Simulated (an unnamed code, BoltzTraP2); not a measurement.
# LiLuO2: band edges, effective masses and transport, part 2 of 4

How do electrons and holes move in LiLuO2? Find the band edges, their curvature and the transport coefficients against doping.

unnamed code; DFT PBEsol, scalar-relativistic, plane waves, PAW.

So far, gap on the ground-state mesh (eV): step 2 (a first look on a coarse mesh) 4.20.

### Step 3. Relaxing the structure

Band edges move by tens of meV for each per cent of volume, so cell and ions are relaxed before anything is read from the bands.

Contents of input.yaml:

```yaml
crystal:
  lattice:
    - [1.636918, 0.945075, 5.032526]
    - [-1.636918, 0.945075, 5.032526]
    - [0.0, -1.89015, 5.032526]
  atoms:
    - { symbol: Li, position: [1.0, 0.0, 0.0] }
    - { symbol: Lu, position: [0.5, 0.5, 0.5] }
    - { symbol: O, position: [0.243887, 0.243887, 0.243887] }
    - { symbol: O, position: [0.756113, 0.756113, 0.756113] }
kpoints:
  mp_grid: { grid: [9, 9, 9] }
hamiltonian:
  xc: pbesol
scf:
  occupations: { method: gaussian, width: 0.02 }
output:
  forces: true
  stress: true
  eigenvalues: true
  write_density: true
  write_potential: true
  elf: true
  volumetric_format: npy
relax:
  adjacent_minimum: "off"
  f_tol: 0.005
  max_steps: 80
  cell: { stress_tol: 0.05 }
```

Run with:

```console
$ dft run input.yaml --threads 2 --pin off --max-ram 5120MiB --backend cpu --events-out ev --progress --plain --runs-dir out
```

Numbers of over 12 decimals in the logs are rounded to 6 here.

The program printed:

```text
[...]
Crystal: 4 atoms, lattice volume = 46.712 Å³
Basis set: ecut = 420 eV, 923 PW (Γ), FFT grids on a1−a2, a2, −a2+a3, exchange–correlation on 48×72×48 points (8 copies of the dense FFT grid, shifted against one another)
Bands: 24, of which v1, the nominal top of the filled ones, is band 20 counted from 1 (19 counted from 0)
Symmetry: 12 space group operations
[...]
k-points: 85 of 729
[...]
SCF iter   1: F=—  HF=-15942.772378 eV  |F-HF|=—  |Δ(HF+E_count)|=         —  Δρ=1.58e-2  dr2=1.04e-1  ethr=1.77e-3  ⟨swp⟩=5.9  Hψ=10829  notcnv=0
[...]
SCF iter   7: F=-15942.743407 eV  HF=-15942.743407 eV  |F-HF|=1.06e-8  |Δ(HF+E_count)|=   2.52e-7  Δρ=1.14e-5  dr2=2.08e-8  ethr=2.50e-10  ⟨swp⟩=11.4  Hψ=22467  notcnv=0
the search or the solves at the SCF's close seem to have found levels that the self-consistency loop had missed (the run counts 1). By its estimate they hold under 1e-12 electrons; where the run keeps them, the occupations were computed again with them
SCF 1 converged in 7 iterations: F = -15942.743407 eV  dr2 = 2.08e-8
[...]
relax step   1: F+E_penalty+E_count = -15942.74340747 eV  Δ(F+E_penalty+E_count) = +0.000e0 eV  max|allowed force component| = 5.491e-2 eV/Å  Δτ_max = 0.0000 Å  P = -2.290 GPa  Ω = 46.712 Å³  (7 SCF iters, dr2 threshold 1.00e-7 eV, accepted)
Crystal: 4 atoms, lattice volume = 45.601 Å³
Basis set: ecut = 420 eV, 899 PW (Γ), FFT grids on a1−a2, a2, −a2+a3, exchange–correlation on 48×72×48 points (8 copies of the dense FFT grid, shifted against one another)
[...]
iter 1 solved again at ethr=1.04e-5 eV; its pass at ethr=3.10e-3 eV (dr2=4.17e-3 eV) is discarded
[...]
SCF iter   7: F=-15942.756595 eV  HF=-15942.756595 eV  |F-HF|=4.26e-9  |Δ(HF+E_count)|=   1.72e-7  Δρ=4.97e-6  dr2=6.62e-9  ethr=4.25e-10  ⟨swp⟩=13.1  Hψ=22315  notcnv=0
SCF 2 converged in 7 iterations: F = -15942.756595 eV  dr2 = 6.62e-9
[...]
relax step   2: F+E_penalty+E_count = -15942.75659478 eV  Δ(F+E_penalty+E_count) = -1.319e-2 eV  max|allowed force component| = 1.438e-2 eV/Å  Δτ_max = 0.0196 Å  P = +0.022 GPa  Ω = 45.601 Å³  energy of the carried Pulay correction = +4.484e-3 eV  (7 SCF iters, dr2 threshold 4.00e-7 eV, accepted)
Crystal: 4 atoms, lattice volume = 45.460 Å³
Basis set: ecut = 420 eV, 887 PW (Γ), FFT grids on a1−a2, a2, −a2+a3, exchange–correlation on 48×72×48 points (8 copies of the dense FFT grid, shifted against one another)
[...]
SCF iter   5: F=-15942.757925 eV  HF=-15942.757925 eV  |F-HF|=1.56e-8  |Δ(HF+E_count)|=   5.26e-7  Δρ=5.83e-6  dr2=1.52e-8  ethr=1.00e-9  ⟨swp⟩=14.5  Hψ=23837  notcnv=0
SCF 3 converged in 5 iterations: F = -15942.757925 eV  dr2 = 1.52e-8
  Residual-converged pass: ⟨swp⟩=1.0  Hψ=2382  notcnv=0  max |occ|·‖R‖ = 7.0e-9 eV (tolerance 1.0e-8 eV)  dr2=1.52e-8  dr2_onsite=1.08e-8  max |Δocc| = 0.0e0
relax step   3: F+E_penalty+E_count = -15942.75792467 eV  Δ(F+E_penalty+E_count) = -1.330e-3 eV  max|allowed force component| = 2.107e-3 eV/Å  Δτ_max = 0.0024 Å  P = +0.045 GPa  Ω = 45.460 Å³  energy of the carried Pulay correction = +5.059e-3 eV  (5 SCF iters, dr2 threshold 4.00e-7 eV, accepted)
[...]
relax step   4: F+E_penalty+E_count = -15942.75778217 eV  Δ(F+E_penalty+E_count) = +1.425e-4 eV  max|allowed force component| = 9.629e-5 eV/Å  Δτ_max = 0.0010 Å  P = -0.003 GPa  Ω = 45.514 Å³  energy of the carried Pulay correction = +4.839e-3 eV  (4 SCF iters, dr2 threshold 1.65e-7 eV, accepted)
[...]
relax step   5: F+E_penalty+E_count = -15942.75352234 eV  Δ(F+E_penalty+E_count) = +4.260e-3 eV  max|allowed force component| = 3.569e-4 eV/Å  Δτ_max = 0.0000 Å  P = -0.153 GPa  Ω = 45.514 Å³  stress off target by 1.81e-1 GPa  SCF on the basis re-selected at this cell (its energy is not comparable with the rows above)  (7 SCF iters)
[...]
relax step   6: F+E_penalty+E_count = -15942.75389054 eV  Δ(F+E_penalty+E_count) = -3.682e-4 eV  max|allowed force component| = 4.412e-4 eV/Å  Δτ_max = 0.0013 Å  P = -0.002 GPa  Ω = 45.434 Å³  energy of the carried Pulay correction = +3.263e-4 eV  (4 SCF iters, dr2 threshold 8.20e-8 eV, accepted)
[...]
SCF iter   6: F=-15942.753523 eV  HF=-15942.753523 eV  |F-HF|=3.64e-12  |Δ(HF+E_count)|=  3.27e-11  Δρ=1.27e-7  dr2=3.12e-12  ethr=1.00e-12  ⟨swp⟩=8.4  Hψ=13807  notcnv=0
SCF 7 converged in 6 iterations: F = -15942.753523 eV  dr2 = 3.12e-12
relax step   7: F+E_penalty+E_count = -15942.75352259 eV  Δ(F+E_penalty+E_count) = +3.679e-4 eV  max|allowed force component| = 4.091e-4 eV/Å  Δτ_max = 0.0000 Å  P = -0.007 GPa  Ω = 45.434 Å³  stress off target by 1.27e-2 GPa  SCF on the basis re-selected at this cell (its energy is not comparable with the rows above)  (6 SCF iters)
[...]
SCF converged after 6 iterations
Free energy (F): -15942.753523 eV
[...]
Internal energy: -15942.753523 eV  (E = F + TS)
E sigma→0 (E₀):  -15942.753523 eV
Fermi energy:    12.098797 eV
[...]
--- Forces (eV/Å), atoms counted from 1 ---
  atom   1  Li     0.00000000    -0.00000000     0.00000000
  atom   2  Lu     0.00000000     0.00000000     0.00000000
  atom   3  O      0.00000000     0.00000000    -0.00040906
  atom   4  O     -0.00000000    -0.00000000     0.00040906
  max |Σ_I F_I| component: 6.94e-18 eV/Å
--- Stress (GPa, compression-positive) ---
       -0.004683       0.000000       0.000000
        0.000000      -0.004683       0.000000
        0.000000       0.000000      -0.012665
  P = ⅓ Tr σ = -0.0073 GPa (-0.073 kbar)
--- Band table (eV; the first three rows and the last of 85) ---
  k-point 0: bands = [... 16 lower, 8.3423, 9.9425, 9.9425, 10.0341, 14.4776, 16.3883, 16.3883, 17.1989]
  k-point 1: bands = [... 16 lower, 8.3695, 9.5381, 9.8150, 10.0043, 15.0103, 15.9164, 16.6755, 17.1771]
  k-point 2: bands = [... 16 lower, 8.4175, 8.8456, 9.5835, 9.7898, 15.2651, 16.2455, 17.2269, 17.4255]
  k-point 84: bands = [... 16 lower, 8.3757, 9.2980, 9.5092, 9.7231, 15.6109, 16.0880, 16.7332, 16.9815]
--- Relaxed structure (5 steps of the walk, 5 accepted, 2 SCFs on fresh bases) ---
  F+E_penalty+E_count = -15942.75352259 eV   max|allowed force component| = 4.091e-4 eV/Å   (the final SCF, on the basis selected at the relaxed cell)
  cell:  # Å, volume = 45.4343 Å³
    - [1.625102, 0.938253, 4.966288]
    - [-1.625102, 0.938253, 4.966288]
    - [0, -1.876507, 4.966288]
  atoms:
    - { symbol: Li, position: [1.0, 5.551115123125783e-17, 0.0] }
    - { symbol: Lu, position: [0.500000, 0.500000, 0.500000] }
    - { symbol: O, position: [0.245366, 0.245366, 0.245366] }
    - { symbol: O, position: [0.754634, 0.754634, 0.754634] }
```

The job ended after 26 s (2 threads of Arm Neoverse V2, shared host; peak memory 0.4 GiB; 51 s of CPU time).

Step by step:

```
step  energy less that of the first step (eV)  largest force component (eV/Å)  pressure (GPa)  volume (Å³)
   1                                   0.0000                          0.0549           -2.29        46.71
   2                                  -0.0132                          0.0144            0.02        45.60
   3                                  -0.0145                          0.0021            0.04        45.46
   4                                  -0.0144                          0.0001            0.00        45.51
  5*                                  -0.0101                          0.0004           -0.15        45.51
   6                                  -0.0105                          0.0004            0.00        45.43
  7*                                  -0.0101                          0.0004           -0.01        45.43
```

Relaxation steps marked * repeat the geometry before them on a plane-wave basis chosen anew for their cell, so energy and pressure can jump there.

Forces are held to the 12 operations that the run works with; a distortion that breaks them can't arise in this run.

```
conventional cell, symmetrised  before   after  change
                         a (Å)   3.274   3.250  -0.7 %
                         b (Å)   3.274   3.250  -0.7 %
                         c (Å)  15.098  14.899  -1.3 %
              volume (Å³/atom)   11.68   11.36  -2.7 %
```

The atoms that moved most (Å, as changes of fractional coordinates times the final cell):

```
atom     dx     dy      dz  length
  O4  0.000  0.000  -0.022   0.022
  O3  0.000  0.000   0.022   0.022
```

Final coordinates:

```xyz
4
Lattice="1.6251 0.9383 4.9663 -1.6251 0.9383 4.9663 0.0000 -1.8765 4.9663" Properties=species:S:1:pos:R:3 pbc="T T T"
Li    1.6251    0.9383    4.9663
Lu    0.0000    0.0000    7.4494
O     0.0000    0.0000    3.6557
O     0.0000    0.0000   11.2432
```

This step gave:

```
free energy                         : -15942.7535 eV
pressure                            : -0.007344 GPa
energy per atom                     : -3985.6884 eV
volume per atom                     : 11.36 Å³
CBM k                               : 0.1111, -0.4444, -0.4444
gap on the ground-state mesh        : 4.130 eV
direct gap on the ground-state mesh : 4.443 eV
```

ELF in the ac plane of the conventional cell at fractional y = 0.000, with atoms of Li and Lu and O within 0.2 Å of it. It is the smooth field of the valence electrons, not physical close to the nuclei.

Ten even steps from '_' (0.21 × 1e-1) to '@' (8.49 × 1e-1), each cell a mean:
```
##**::__..::::::::..____--**
______::==++******++--..____
______..::::------::::..____
::....____..::--::..____..::
%%##**--....::::::..::==**##
**##@@%%++::____..--**%%%%##
%%%%@@%%**::____..==**%%@@%%
++++==::..__________..--==++
________....::::::....______
______..--**######++--..____
**++--::::--++**++--::::==++
@@@@@@##--..........==##@@@@
@@@@%%++::..::::....--**@@@@
----::..::==**##**==::..::--
______..--++******==::..____
..____________..__________..
####**==::________..--++**##
##%%@@%%**--..__..==##@@@@%%
##%%%%##==....____::++%%%%##
****==::..::::--::....::++**
....____....::::::..______..
____..::--========--::..____
..____..--++****++==--..____
@@%%==____........____..++@@
```
Columns run along a (3.3 Å), rows up along c (14.9 Å), edges of the conventional cell, whose origin can differ from the input's. Atoms in or near the plane, at fractional coordinates: Li at (0.00, 0.00), Lu at (0.00, 0.50), O at (0.00, 0.25), O at (0.00, 0.75).

Valence density in the ac plane of the conventional cell at fractional y = 0.000, with atoms of Li and Lu and O within 0.2 Å of it. It is the smooth field of the valence electrons, not physical close to the nuclei.

Values in e/Å³, 24 rows by 14 columns, each cell a mean:
```
 3  2  0  0  0  0  0  0  0  0  0  0  1  2
 0  0  0  0  0  0  0  0  0  0  0  0  0  0
 0  0  0  0  0  0  0  0  0  0  0  0  0  0
 0  0  0  0  0  0  1  1  1  0  0  0  0  0
 1  1  1  0  0  0  0  0  0  0  0  0  1  1
 6  5  3  1  0  0  0  0  0  0  1  1  3  5
 4  3  1  1  0  0  0  0  0  0  0  1  2  3
 0  0  0  0  0  0  0  0  0  0  0  0  0  0
 0  0  0  0  0  0  0  0  0  0  0  0  0  0
 0  0  0  0  0  0  0  0  0  0  0  0  0  0
 3  2  1  0  0  0  0  0  0  0  0  1  1  2
31 22  9  3  1  0  0  0  0  0  1  4 12 25
20 14  6  2  1  0  0  0  0  0  1  3  8 16
 1  1  0  0  0  0  0  0  0  0  0  0  1  1
 0  0  0  0  0  0  0  0  0  0  0  0  0  0
 0  0  0  0  0  0  0  0  0  0  0  0  0  0
 1  0  0  0  0  0  0  0  0  0  0  0  0  1
 5  4  2  1  0  0  0  0  0  0  0  1  3  5
 5  4  2  1  0  0  0  0  0  0  0  1  3  4
 1  1  0  0  0  0  1  1  1  0  0  0  0  1
 0  0  0  0  0  0  1  1  1  0  0  0  0  0
 0  0  0  0  0  0  0  0  0  0  0  0  0  0
 0  0  0  0  0  0  0  0  0  0  0  0  0  0
 5  3  1  0  0  0  0  0  0  0  0  0  1  4
```
Columns run along a (3.3 Å), rows up along c (14.9 Å), edges of the conventional cell, whose origin can differ from the input's. Atoms in or near the plane, at fractional coordinates: Li at (0.00, 0.00), Lu at (0.00, 0.50), O at (0.00, 0.25), O at (0.00, 0.75).

Electrostatic potential energy in the ac plane of the conventional cell at fractional y = 0.000, with atoms of Li and Lu and O within 0.2 Å of it. With pseudopotentials it is smooth inside the atoms' cores, unlike the true potential.

Values in eV, 24 rows by 14 columns, each cell a mean:
```
-13  -9   0   9  12  14  15  15  15  14  12   7  -3 -10
 10  11  12  13  14  14  14  13  14  14  13  13  12  11
 13  13  13  12  11  10   9   8   9  10  11  12  13  13
 13  12  11   9   6   1  -2  -4  -2   3   7  10  11  12
  2   5   9  10   7   3   0  -1   1   5   8  10   8   4
-38 -32 -15   5  12  11  10  10  10  11  11   0 -22 -34
-19 -14   0  12  14  14  13  13  13  14  14   9  -5 -16
 15  15  15  15  14  13  12  12  12  13  14  15  15  15
 15  15  15  14  14  13  13  12  13  13  14  14  15  15
 10  11  12  13  13  14  14  14  14  13  13  12  11  11
-18 -15  -7   2   8  11  13  13  12  10   7   0 -10 -16
-42 -42 -39 -24  -4   7  10  11  10   5  -9 -30 -41 -42
-41 -40 -34 -17  -1   8  11  12  10   6  -5 -23 -37 -40
 -6  -4   2   7  10  12  13  13  13  12  10   6   0  -4
 12  13  13  14  14  14  14  14  14  14  14  13  13  12
 15  15  15  14  14  13  12  12  12  13  14  15  15  15
 11  12  14  15  14  13  12  12  12  13  14  15  14  12
-31 -25  -9   9  14  13  13  13  13  14  14   5 -15 -27
-30 -24  -9   7  11   9   8   7   8  10  11   3 -15 -27
 10  10  11   9   6   1  -3  -4  -2   3   7  10  11  10
 13  12  11   9   7   3   0  -1   1   5   8  10  12  12
 13  13  13  13  12  11  10  10  11  11  12  13  13  13
  7   8  11  12  14  14  14  14  14  14  13  12  10   7
-21 -15  -4   7  12  14  15  15  15  13  11   4  -8 -17
```
Columns run along a (3.3 Å; values clipped at the 3rd and 97th percentile), rows up along c (14.9 Å), edges of the conventional cell, whose origin can differ from the input's. Atoms in or near the plane, at fractional coordinates: Li at (0.00, 0.00), Lu at (0.00, 0.50), O at (0.00, 0.25), O at (0.00, 0.75).

### Step 4. Tighter thresholds

The runs that follow take small differences, which need a base closer to rest than an ordinary relaxation gives.

Contents of input.yaml:

```yaml
crystal:
  lattice:
    - [1.6251023063, 0.938253254, 4.9662882625]
    - [-1.6251023063, 0.938253254, 4.9662882625]
    - [0.0, -1.876506508, 4.9662882625]
  atoms:
    - { symbol: Li, position: [1.0, 0.0, 0.0] }
    - { symbol: Lu, position: [0.5, 0.5, 0.5] }
    - { symbol: O, position: [0.2453655489, 0.2453655489, 0.2453655489] }
    - { symbol: O, position: [0.7546344511, 0.7546344511, 0.7546344511] }
kpoints:
  mp_grid: { grid: [9, 9, 9] }
hamiltonian:
  xc: pbesol
scf:
  occupations: { method: fixed }
output:
  forces: true
  stress: true
  eigenvalues: true
relax:
  adjacent_minimum: "off"
  f_tol: 0.001
  max_steps: 60
  cell: { stress_tol: 0.01 }
```

The program printed:

```text
[...]
Crystal: 4 atoms, lattice volume = 45.434 Å³
Basis set: ecut = 420 eV, 887 PW (Γ), FFT grids on a1−a3, a2−a3, a3, exchange–correlation on 48×48×72 points (8 copies of the dense FFT grid, shifted against one another)
Bands: 24, of which v1, the nominal top of the filled ones, is band 20 counted from 1 (19 counted from 0)
Symmetry: 12 space group operations
[...]
--- Relaxed structure (2 steps of the walk, 2 accepted, 1 SCFs on fresh bases) ---
[...]
cell:  # Å, volume = 45.4314 Å³
    - [1.625124, 0.938266, 4.965833]
    - [-1.625124, 0.938266, 4.965833]
    - [0, -1.876532, 4.965833]
  atoms:
    - { symbol: Li, position: [1.0, 5.551115123125783e-17, 0.0] }
    - { symbol: Lu, position: [0.5, 0.5, 0.5] }
    - { symbol: O, position: [0.245366, 0.245366, 0.245366] }
    - { symbol: O, position: [0.754634, 0.754634, 0.754634] }
[key lines of the parts left out:]
SCF converged after 7 iterations
Free energy (F): -15942.753524 eV
Fermi energy:    10.035345 eV
P = ⅓ Tr σ = -0.0012 GPa (-0.012 kbar)
```

Elapsed: 9.7 s, on 2 threads; peak memory 0.39 GiB.

Little changed from the start: no atom moved by 0.005 Å and no cell edge by 0.1 %.

Numbers from this step:

* pressure: -0.001230 GPa
* direct gap on the ground-state mesh: 4.444 eV

### Step 5. Band mesh and path

Transport needs the bands over the whole zone. They are solved at fixed density on 18×18×18 points, with empty bands.

Contents of input.yaml:

```yaml
crystal:
  lattice:
    - [1.6251243478, 0.9382659797, 4.9658332731]
    - [-1.6251243478, 0.9382659797, 4.9658332731]
    - [0.0, -1.8765319593, 4.9658332731]
  atoms:
    - { symbol: Li, position: [1.0, 0.0, 0.0] }
    - { symbol: Lu, position: [0.5, 0.5, 0.5] }
    - { symbol: O, position: [0.2453659093, 0.2453659093, 0.2453659093] }
    - { symbol: O, position: [0.7546340907, 0.7546340907, 0.7546340907] }
kpoints:
  mp_grid: { grid: [9, 9, 9] }
  band_path:
    path:
      - [[0.0, 0.0, 0.0], [0.5, 0.5, 0.5], [0.80953336, 0.19046664, 0.5]]
      - [[0.5, -0.19046664, 0.19046664], [0.5, 0.0, 0.0], [0.0, 0.0, 0.0], [0.34523332, -0.34523332, 0.0]]
      - [[0.65476668, 0.0, 0.34523332], [0.5, 0.0, 0.5], [0.0, 0.0, 0.0]]
    npoints: 8
hamiltonian:
  xc: pbesol
scf:
  occupations: { method: gaussian, width: 0.01 }
  n_extra_bands: 10
output:
  eigenvalues: true
  boltztrap: { nscf_kmesh: [18, 18, 18] }
checkpoint:
  read: start.run
  write: ck
  compress: false
  write_wavefunctions: false
  write_every: 100000
```

The program printed:

```text
Warning: checkpoint.read: basis.xc_grid differs: saved 2, current 1 (points along each axis for each point of the dense box; where the key is left out runs that use forces, runs that use the stress, dielectric runs by a finite field, finite-displacement phonons, runs of phonons.displacement_patterns under a GGA or a meta-GGA, phonons by method: dfpt, dielectric runs by the response, runs on support functions, runs on [...]
[...]
Crystal: 4 atoms, lattice volume = 45.431 Å³
Basis set: ecut = 420 eV, 887 PW (Γ), FFT grids on a1−a3, a2−a3, a3
Bands: 30, of which v1, the nominal top of the filled ones, is band 20 counted from 1 (19 counted from 0)
Symmetry: 12 space group operations
[...]
k-points: 85 of 729
[...]
SCF iter   2: F=-15942.753535 eV  HF=-15942.753535 eV  |F-HF|=1.09e-9  |Δ(HF+E_count)|=   1.51e-6  Δρ=1.45e-6  dr2=6.74e-10  ethr=1.41e-12  ⟨swp⟩=8.9  Hψ=14978  notcnv=0
SCF 1 converged in 2 iterations: F = -15942.753535 eV  dr2 = 6.74e-10
[...]
NSCF: frozen V_eff on 59 k-points
[...]
SCF converged after 2 iterations
Free energy (F): -15942.753535 eV
[...]
Internal energy: -15942.753535 eV  (E = F + TS)
E sigma→0 (E₀):  -15942.753535 eV
Fermi energy:    12.100124 eV
[...]
--- Band table (eV; the first three rows and the last of 85) ---
  k-point 0: bands = [... 16 lower, 8.3434, 9.9435, 9.9435, 10.0353, 14.4789, 16.3893, 16.3893, 17.2009, ... 6 higher]
  k-point 1: bands = [... 16 lower, 8.3706, 9.5391, 9.8159, 10.0055, 15.0116, 15.9174, 16.6765, 17.1790, ... 6 higher]
  k-point 2: bands = [... 16 lower, 8.4185, 8.8467, 9.5845, 9.7910, 15.2662, 16.2468, 17.2284, 17.4264, ... 6 higher]
  k-point 84: bands = [... 16 lower, 8.3767, 9.2990, 9.5102, 9.7240, 15.6118, 16.0890, 16.7342, 16.9833, ... 6 higher]
```

The job ended after 15 s (2 threads; peak memory 0.56 GiB).

Electronic bands along the path, in eV, zero at the Fermi level of the run; v1 is the highest filled band, c1 the lowest empty one:

```
     point     v4     v3     v2     v1    c1    c2    c3    c4
         Γ  -3.76  -2.16  -2.16  -2.06  2.38  4.29  4.29  5.10
   halfway  -3.76  -2.53  -2.19  -2.19  2.82  4.32  4.32  4.70
         T  -3.76  -2.96  -2.23  -2.23  3.09  4.34  4.34  4.91
   halfway  -3.58  -3.09  -3.04  -2.44  3.43  3.84  5.39  5.49
        H2  -3.69  -3.65  -3.22  -2.79  3.94  4.28  5.19  7.08
jump to H0  -3.69  -3.65  -3.22  -2.79  3.94  4.28  5.19  7.08
   halfway  -3.76  -3.31  -3.21  -3.13  3.45  4.81  5.66  7.91
         L  -3.82  -3.61  -2.82  -2.56  2.56  5.26  7.22  7.22
   halfway  -3.68  -3.39  -2.56  -2.40  3.07  4.40  5.19  5.56
         Γ  -3.76  -2.16  -2.16  -2.06  2.38  4.29  4.29  5.10
   halfway  -3.66  -3.33  -3.02  -2.57  3.51  4.26  5.04  6.56
        S0  -3.72  -3.59  -3.33  -2.83  3.96  4.61  4.84  7.28
jump to S2  -3.72  -3.59  -3.33  -2.83  3.96  4.61  4.84  7.28
   halfway  -3.73  -3.48  -3.25  -2.57  2.64  5.22  5.44  7.04
         F  -3.81  -3.65  -2.82  -2.62  2.00  5.67  5.77  7.30
   halfway  -3.67  -3.36  -2.55  -2.32  2.86  4.68  5.12  5.55
         Γ  -3.76  -2.16  -2.16  -2.06  2.38  4.29  4.29  5.10
```

On this path the gap is indirect, 4.07 eV, with the valence top between Γ and S0 and the conduction bottom at F. The least direct gap is 4.44 eV.

[end of part 2 of 4]

[Launcher and loader lines and one remark on files are left out of these logs.]

[Logs are printed without paths, hosts, clocks, repeated set-up lines and the standing remarks that a program may print on its own settings, such as how far it seeks lower states.]

[Hosts, paths, dates, database ids (printed as entryN), source tags and the programs' standing remarks are cut or masked in the printed files.]
